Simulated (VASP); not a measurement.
# Debye temperature of rock-salt NaCl from computed single-crystal elastic constants

At low temperature the heat capacity of a non-magnetic insulator such as NaCl is set by its long sound waves, and the Debye temperature Θ_D condenses them into one number. Anyone who must estimate the cooling load of a salt window in an infrared cryostat can obtain it from three elastic constants and the volume and mass of the atoms, without calorimetry. The question is what value the constants of NaCl give after averaging over directions, and how it compares with the measured one. The first attempt below contains an error, which a check brings to light and which is then corrected.

## From a cubic crystal to an isotropic solid

A cubic crystal has two shear stiffnesses, (C₁₁ − C₁₂)/2 and C₄₄. Of the five independent pure shears, two belong to the first and three to the second. If all grains of a random polycrystal share the same strain (Voigt), the stiffnesses are averaged with these weights:

G_V = (C₁₁ − C₁₂ + 3C₄₄)/5

If all grains share the same stress (Reuss), the compliances are averaged instead:

1/G_R = 4/[5(C₁₁ − C₁₂)] + 3/(5C₄₄)

The true shear modulus lies between these bounds. Hill's choice, G = (G_V + G_R)/2, is a convention and not a further derivation. Under uniform compression all grains respond alike, so the bulk modulus K needs no such choice.

## From moduli to a Debye temperature

The equation of motion of an isotropic elastic solid with displacement **u** is

ρ ∂²**u**/∂t² = (K + G/3) ∇(∇·**u**) + G ∇²**u**

Plane waves solve it with one longitudinal and two transverse speeds:

ρv_l² = K + 4G/3, ρv_t² = G

Each branch contributes ω²/(2π²v³) modes per unit volume and unit frequency. The mean velocity v_m is defined so that three equal branches give the same sum:

3/v_m³ = 1/v_l³ + 2/v_t³

Debye's approximation extends this spectrum, valid for long waves, up to a sharp cutoff q_D. The modes below it number q_D³/(2π²) per unit volume. If there are three modes for each volume Ω, then

q_D = (6π²/Ω)^(1/3), k_BΘ_D = ħv_m q_D

## Data

The elastic constants and the volume were computed by density-functional theory with the r2SCAN functional. The starting structure came from the Crystallography Open Database. The constants are static, without zero-point motion. Relaxing the ions changes nothing here, because each ion sits at a centre of inversion and keeps its place in the cell under uniform strain.

| quantity | symbol | value | unit | origin |
| --- | --- | --- | --- | --- |
| elastic constant C₁₁, ions relaxed, 0 K | C_11 | 60.11 | GPa | computed [1] |
| elastic constant C₁₂, ions relaxed, 0 K | C_12 | 11.52 | GPa | computed [1] |
| elastic constant C₄₄, ions relaxed, 0 K | C_44 | 14.18 | GPa | computed [1] |
| mean atomic mass | M̄ | 29.220 | u | tabulated atomic mass (natural abundance) |
| volume an atom | V_a | 22.134 | Å³ | computed [1] |

[1] Computed: VASP 6.6.1, plane waves and PAW, Kohn-Sham DFT, r2SCAN.

Constants: u = 1.6605×10⁻²⁷ kg; ħ = 1.0546×10⁻³⁴ J s; k_B = 1.3806×10⁻²³ J/K; h = 6.6261×10⁻³⁴ J s.

The runs behind the computed values (settings):

| task | program | k mesh | cutoff | occupations | volume an atom (Å³) |
| --- | --- | --- | --- | --- | --- |
| elastic | VASP | 6×6×6 | 650 eV | gaussian 0.03 eV | 22.134 |

## First attempt

The bulk modulus is

K = (60.11 + 2 × 11.52)/3 = 27.72 GPa

The two bounds on the shear modulus, and Hill's mean, are

G_V = (60.11 − 11.52 + 3 × 14.18)/5 = 18.23 GPa

G_R = 5 × 48.59 × 14.18/(4 × 14.18 + 3 × 48.59) = 3445/202.5 = 17.01 GPa

G = (18.23 + 17.01)/2 = 17.62 GPa

The density follows from the mean atomic mass M̄ and the volume an atom V_a, with 1 Å³ = 10⁻³⁰ m³:

ρ = M̄/V_a = 29.220 × 1.6605×10⁻²⁷ kg/(22.134×10⁻³⁰ m³) = 2192 kg/m³

With 1 GPa = 10⁹ Pa, the sound velocities are

v_l = √[(27.72 + 4 × 17.62/3) × 10⁹/2192] = √(51.21 × 10⁹/2192) = 4834 m/s

v_t = √(17.62 × 10⁹/2192) = 2835 m/s

v_m = [(1/4834³ + 2/2835³)/3]^(−1/3) = 3143 m/s

For the cutoff, the repeating unit of the crystal is the primitive cell, with one Na and one Cl. The Brillouin zone holds one wavevector for each such cell, so Ω is taken as 2V_a:

Θ_D = (1.0546×10⁻³⁴/1.3806×10⁻²³) × 3143 × [6π²/(2 × 22.134×10⁻³⁰)]^(1/3) = 264.5 K

## A check at high temperature

Well above Θ_D every mode contributes k_B to the heat capacity. Three modes for each cell of two atoms give 3k_B/2 an atom, or 3R/2 per mole of atoms. The classical limit of Dulong and Petit is 3R, so half the modes are missing.

The fault lies in Ω. One wavevector per cell with three polarizations counts only the acoustic branches. A cell with two atoms has six modes, and the other three are optical. Debye's model of the heat capacity spreads all 3N modes of N atoms over the sound-wave spectrum, so Ω must be the volume an atom, V_a.

A check at low temperature could have missed this. The density of modes at small ω does not contain Ω, and the heat capacity there comes out right if the same count is kept throughout. The wrong Θ_D does harm once it is put into the usual formula for N atoms: the T³ term, which goes as Θ_D⁻³, then comes out twice too large.

The moduli and velocities stand. The last step becomes

Θ_D = (ħv_m/k_B)(6π²/V_a)^(1/3)

Θ_D = 7.639×10⁻¹² × 3143 × [6π²/(22.134×10⁻³⁰)]^(1/3)

Θ_D = 2.401×10⁻⁸ × (2.675×10³⁰)^(1/3) = 333.3 K

| step | symbol | value | unit |
| --- | --- | --- | --- |
| bulk modulus (Voigt and Reuss coincide in a cubic crystal) | K | 27.72 | GPa |
| Voigt shear modulus | G_V | 18.23 | GPa |
| Reuss shear modulus | G_R | 17.01 | GPa |
| Hill shear modulus | G | 17.62 | GPa |
| density | ρ | 2192 | kg/m³ |
| longitudinal sound velocity of the polycrystal | v_l | 4834 | m/s |
| transverse sound velocity | v_t | 2835 | m/s |
| Debye mean velocity | v_m | 3143 | m/s |
| Debye temperature from the elastic constants | Θ_D | 333.3 | K |

## Against the measured constants

The reference is a literature value derived from measured elastic constants (Lewis et al. 1967), as quoted in a 2010 paper on the refinement program SrRietveld. It is not a calorimetric value, so the comparison tests the computed elastic constants far more than Debye's model.

| quantity | this estimate | held against | unit | estimate less reference |
| --- | --- | --- | --- | --- |
| Debye temperature, against measurement (from elastic constants) | 333.3 | 321.2 (a) | K | +12 (+3.8 %) |

(a) Measured: "SrRietveld: A program for automating Rietveld refinements for high throughput powder diffraction studies" (2010, arXiv:1006.0435); elastic constant measurement; earlier experiment quoted from literature; literature value (Lewis et al. 1967), derived from measured elastic constants; stated uncertainty 0.50 %.

The elastic constants of NaCl thus give 333.3 K, which is 12 K or 3.8 % above the reference. The stated uncertainty of 0.50 % is much too small to cover the difference.

The direct effect of the volume is small. At fixed moduli it enters v_m as V_a^(1/2) and q_D as V_a^(−1/3), so Θ_D goes only as V_a^(1/6). The elastic constants matter more: if all three are scaled together, Θ_D follows their square root, and a common excess of about 8 % would explain the whole miss.

Zero-point motion expands the lattice and softens it, so constants computed at the static equilibrium volume should lie too high. Here, however, the full calculation shows the cell under a tension of roughly 0.3 GPa, which makes it about 1 % larger than the functional's own equilibrium volume. This stretch also softens the crystal and offsets at least part of the missing zero-point effect. That the functional itself makes the crystal too stiff is a conjecture.

The directional average adds a smaller doubt. The bounds on G differ by 1.22 GPa, about 7 %, and taking either one in place of Hill's mean would shift Θ_D by a little under 2 %. The true average of v⁻³ gives more weight to slow directions, which suggests that the isotropic average errs slightly high.

The result is the Debye temperature for T → 0. At higher temperatures the acoustic branches bend and the optical modes of NaCl are excited, so no single Θ_D fits the whole heat-capacity curve.

## The limiting input

The accuracy is limited by the shear stiffness, and among the elastic constants C₄₄ has the most weight. The slow transverse waves supply about nine tenths of the sum of v⁻³, so Θ_D goes nearly as √G. For small changes G goes roughly as C₄₄^0.6: the exponent is a little under 0.5 in G_V and about 0.7 in G_R. Hence Θ_D goes roughly as C₄₄^0.3, and an error of 10 % in C₄₄ shifts it by about 3 %, or 10 K. C₁₁ follows closely, with an exponent of about a quarter.

Wall times in the study that this comes from, which may hold more runs than are used here (VASP, NaCl, 2 atoms), all on 4 MPI ranks of Intel Xeon 6975P-C (Granite Rapids), shared host:

| run | level | k-mesh | cutoff | runs | wall time |
| --- | --- | --- | --- | --- | --- |
| SCF | PBEsol | 4×4×4 to 6×6×6 | 400 eV to 450 eV | 4 | 1.6 to 2.2 s each |
| cell relaxation | PBEsol | 4×4×4 to 10×10×10 | 260 eV to 600 eV | 20 | 1.6 to 14 s each |
| cell relaxation | LDA | 6×6×6 | 450 eV | 4 | 1.8 to 4.8 s each |
| cell relaxation | PBE | 6×6×6 | 450 eV | 3 | 2.6 to 4.6 s each |
| cell relaxation | PBEsol+D3(BJ) | 6×6×6 | 450 eV | 4 | 2.6 to 6.6 s each |
| cell relaxation | r2SCAN | 6×6×6 | 450 eV | 4 | 9.2 to 25 s each |
| finite displacements and strains | r2SCAN | 6×6×6 | 650 eV | 1 | 4.8 min |
| relaxation of atoms (altered settings) | PBEsol | 6×6×6 | 450 eV | 1 | 3 s |
| cell relaxation | r2SCAN+rVV10 | 6×6×6 | 450 eV | 4 | 32 to 96 s each |
| cell relaxation | vdW-DF-cx | 6×6×6 | 450 eV | 3 | 19 s to 2.2 min each |
| cell relaxation | RPBE | 6×6×6 | 450 eV | 4 | 2.4 to 4 s each |
| cell relaxation | HSE06 | 4×4×4 | 450 eV | 3 | 7 to 46 s each |
